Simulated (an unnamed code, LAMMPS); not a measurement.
# Scattering from liquid 1,3,5-triphenylbenzene at 473 K after ab initio dynamics

How the cell was made: 2 1,3,5-triphenylbenzene placed at random, at 1.03 g/cm^3; overlaps pushed apart, then 10 ps at 573 K with MMFF94 bonds, angles, torsions, charges and radii (Halgren, J. Comput. Chem. 17, 490 (1996)) in harmonic and 12-6 forms. Snapshot after 20 ps at 473 K and fixed volume. It then ran for 0.40 ps of ab initio molecular dynamics with the unnamed code (PBE+D4, PAW, plane waves); the last two thirds are averaged (89 frames, mean temperature 420 K). Composition: C 57.1, H 42.9 atom %, 84 atoms, 1.030 g/cm³.

The question is how far the functional moves the structure, and what X-rays and neutrons would then show.

The step of 0.5 fs has to resolve the fastest vibration, that of H. The volume is fixed, since the run is too short for a cell to find its own. One k-point, Γ, is the usual economy for a cell of this size. A dispersion term is added because semilocal functionals bind large anions and molecules too weakly, which shows as excess pressure at a given density.

input.yaml:

```yaml
crystal:
  lattice:
    - [9.95972, 0.0, 0.0]
    - [0.0, 9.95972, 0.0]
    - [0.0, 0.0, 9.95972]
  atoms:
    - { symbol: C, position: [0.09287, 0.05782, 0.83815] }
    - { symbol: C, position: [0.1587, 0.17194, 0.78192] }
    - { symbol: C, position: [0.15014, 0.28962, 0.84827] }
    - { symbol: C, position: [0.09386, 0.30164, 0.97508] }
[... 78 atom lines left out ...]
    - { symbol: H, position: [0.45708, 0.4854, 0.57389] }
    - { symbol: H, position: [0.36786, 0.36032, 0.19688] }
kpoints:
  mp_grid: { grid: [1, 1, 1] }
hamiltonian:
  xc: pbe
  dispersion: d4
scf:
  occupations: { method: gaussian, width: 0.05 }
output:
  forces: true
md:
  timestep: 0.5
  n_steps: 800
  ensemble: nvt_nose_hoover
  temperature: 473
  initial_velocities: maxwell_boltzmann
  seed: 383
```

```console
$ dft run input.yaml --threads 4 --pin off --max-ram 8192MiB --backend cpu --events-out ev --progress --plain --runs-dir out
```

```text
Warning: md: disabling space-group detection — thermal motion breaks the input geometry's symmetry, so no spatial operation reduces the k-mesh or symmetrises the density; time reversal is kept, so that k and −k are [...]
Warning: RAYON_NUM_THREADS=4 ignored (pool sized by the plan → 4); use --threads N
Engine: dft, aarch64-unknown-linux-gnu
Pseudopotential: C, paw, valence charge 4, recommended cutoff 420 eV (normal), C.paw
Pseudopotential: H, paw, valence charge 1, recommended cutoff 420 eV (normal), H.paw
Functional definition: PBE
Crystal: 84 atoms, lattice volume = 987.965 Å³
Basis set: ecut = 420 eV, 19309 PW (Γ), exchange–correlation on 144×144×144 points (8 copies of the dense FFT grid, shifted against one another)
Bands: 198, of which v1, the nominal top of the filled ones, is band 114 counted from 1 (113 counted from 0)
k-points: 1
[... other set-up lines, SCF lines and steps between those shown are left out ...]
md step     0: t =     0.00 fs  T =   473.0 K  F+E_penalty+E_count = -12616.63220646 eV  E_kin = 5.074618 eV  conserved = -12611.55758816 eV  (9 SCF iters)
md step    72: t =    36.00 fs  T =   515.3 K  F+E_penalty+E_count = -12617.16075979 eV  E_kin = 5.528532 eV  conserved = -12611.56131314 eV  (3 SCF iters, 3 dispersion substeps)
md step   144: t =    72.00 fs  T =   477.3 K  F+E_penalty+E_count = -12616.92115446 eV  E_kin = 5.120869 eV  conserved = -12611.56280346 eV  (4 SCF iters, 3 dispersion substeps)
md step   216: t =   108.00 fs  T =   499.0 K  F+E_penalty+E_count = -12617.36354026 eV  E_kin = 5.353358 eV  conserved = -12611.56345532 eV  (4 SCF iters, 3 dispersion substeps)
md step   288: t =   144.00 fs  T =   416.5 K  F+E_penalty+E_count = -12616.69563121 eV  E_kin = 4.468663 eV  conserved = -12611.56230323 eV  (4 SCF iters, 3 dispersion substeps)
md step   360: t =   180.00 fs  T =   431.9 K  F+E_penalty+E_count = -12617.10613801 eV  E_kin = 4.633687 eV  conserved = -12611.56653394 eV  (8 SCF iters, 3 dispersion substeps)
md step   432: t =   216.00 fs  T =   417.9 K  F+E_penalty+E_count = -12617.22693690 eV  E_kin = 4.483366 eV  conserved = -12611.56825770 eV  (4 SCF iters, 3 dispersion substeps)
md step   504: t =   252.00 fs  T =   408.0 K  F+E_penalty+E_count = -12617.43548451 eV  E_kin = 4.376991 eV  conserved = -12611.56480614 eV  (4 SCF iters, 3 dispersion substeps)
md step   576: t =   288.00 fs  T =   406.0 K  F+E_penalty+E_count = -12617.72258018 eV  E_kin = 4.355668 eV  conserved = -12611.56565245 eV  (4 SCF iters, 3 dispersion substeps)
md step   648: t =   324.00 fs  T =   412.4 K  F+E_penalty+E_count = -12618.01032666 eV  E_kin = 4.424233 eV  conserved = -12611.56879976 eV  (4 SCF iters, 3 dispersion substeps)
md step   720: t =   360.00 fs  T =   377.0 K  F+E_penalty+E_count = -12617.71016934 eV  E_kin = 4.044329 eV  conserved = -12611.56797262 eV  (8 SCF iters, 3 dispersion substeps)
md step   792: t =   396.00 fs  T =   384.7 K  F+E_penalty+E_count = -12617.68135263 eV  E_kin = 4.127282 eV  conserved = -12611.56530239 eV  (3 SCF iters, 3 dispersion substeps)
md step   800: t =   400.00 fs  T =   391.1 K  F+E_penalty+E_count = -12617.72552151 eV  E_kin = 4.196043 eV  conserved = -12611.56713432 eV  (8 SCF iters, 3 dispersion substeps)
[... last step's energies and forces left out ...]
--- MD trajectory: 800 steps, t = 0.0 → 400.0 fs ---
  final state: T = 391.1 K   F+E_penalty+E_count = -12617.72552151 eV   E_kin = 4.196043 eV
  conserved energy: peak-to-peak 1.331e-2 eV (1.585e-4 eV/atom) over 400.0 fs
```

Run time: 42 min on 4 threads of Arm Neoverse V2, with other jobs on the host, peak memory 0.97 GiB.

The totals are in Faber–Ziman form. Below 4 Å⁻¹ the partials are summed on the cell's own reciprocal vectors (from 0.63 Å⁻¹) and folded with a Gaussian of σ = 0.14 Å⁻¹; above it they are transforms of g(r) out to 6.8 Å, tapered over the last 40 %. The fold lowers sharp peaks, and with so few vectors their positions are good to about 0.1 Å⁻¹. X-rays take neutral-atom form factors, neutrons coherent lengths (C 6.6472, H 6.6681 fm). Hydrogen is taken as deuterium. G(r) = 4πrρ₀[g(r) − 1] carries the resolution of a Lorch-windowed transform up to 20 Å⁻¹. The patterns are simulated, not measured. The cell is small: beyond half the box only the part of each shell inside it is counted, and low-Q values rest on few vectors.

```
pair  counted to (Å)  mean distance, DFT (Å)  neighbours, DFT  mean distance, start (Å)  neighbours, start
 C–H            1.40                    1.10             0.75                      1.08               0.75
 C–C            1.80                    1.41             2.25                      1.40               2.25
 H–H            3.06                    2.58             3.59                      2.56               3.22
```

Neighbours are of the second element around the first, counted to the first minimum of the DFT pair function in both columns; the start is one frame.

```csv
Q (Å⁻¹),X-ray,neutron
1.0,1.47,0.84
1.3,2.34,1.19
1.6,2.17,1.44
1.9,1.07,1.22
2.2,0.41,0.83
2.5,0.48,0.80
2.8,0.70,0.94
3.1,0.99,1.07
3.4,0.83,0.99
3.7,0.50,0.83
4.0,0.38,0.66
4.3,0.41,0.59
4.6,0.63,0.61
4.9,1.08,0.77
5.2,1.60,1.03
5.5,1.84,1.24
5.8,1.68,1.29
6.1,1.34,1.24
6.4,1.05,1.16
6.7,0.85,1.09
7.0,0.71,1.01
7.3,0.64,0.96
7.6,0.67,0.95
7.9,0.75,0.97
8.2,0.84,0.95
8.5,0.95,0.93
8.8,1.08,0.96
9.1,1.10,1.01
9.4,1.03,1.03
9.7,1.01,1.03
10.0,1.14,1.03
10.3,1.29,1.01
10.6,1.29,0.97
10.9,1.16,0.92
11.2,1.01,0.93
11.5,0.91,0.99
11.8,0.84,1.02
```

Maxima of G(r), r in Å (Å⁻²): X-ray: 1.41 (7.76), 2.45 (4.04), 3.80 (0.74), 4.93 (1.31); neutron: 1.09 (1.58), 1.40 (1.64), 2.46 (0.95), 3.42 (0.08), 3.86 (0.56), 4.33 (0.50).

**Reading.** The functional takes the mean C–C distance from 1.396 to 1.413 Å (+1.2 %, thermal motion included) and its count from 2.25 to 2.25. The mean potential energy of the last third of the averaged stretch lies -9 meV an atom from that of the first third, so this is a relaxing sample and no equilibrium average. Distances within molecules give the sharpest pair functions, and with hydrogen they rule the neutron S(Q) at high Q: C–H 1.09 Å, C–C 1.40 Å and H–H 2.50 Å (first peaks only). No H sits on O, N or F, so there are no conventional hydrogen bonds; the first peak of S(Q) reflects the packing of whole molecules. Slow rearrangements still remember the start.

[Logs are printed without paths, hosts, clocks, repeated set-up lines and the standing remarks that a program may print on its own settings, such as how far it seeks lower states.]

[The MMFF94 radii named for the starting cell were scaled by 0.96; in molecules described by MMFF94, hydrogen bound to N, O or S took a small fixed 12-6 site in their place.]
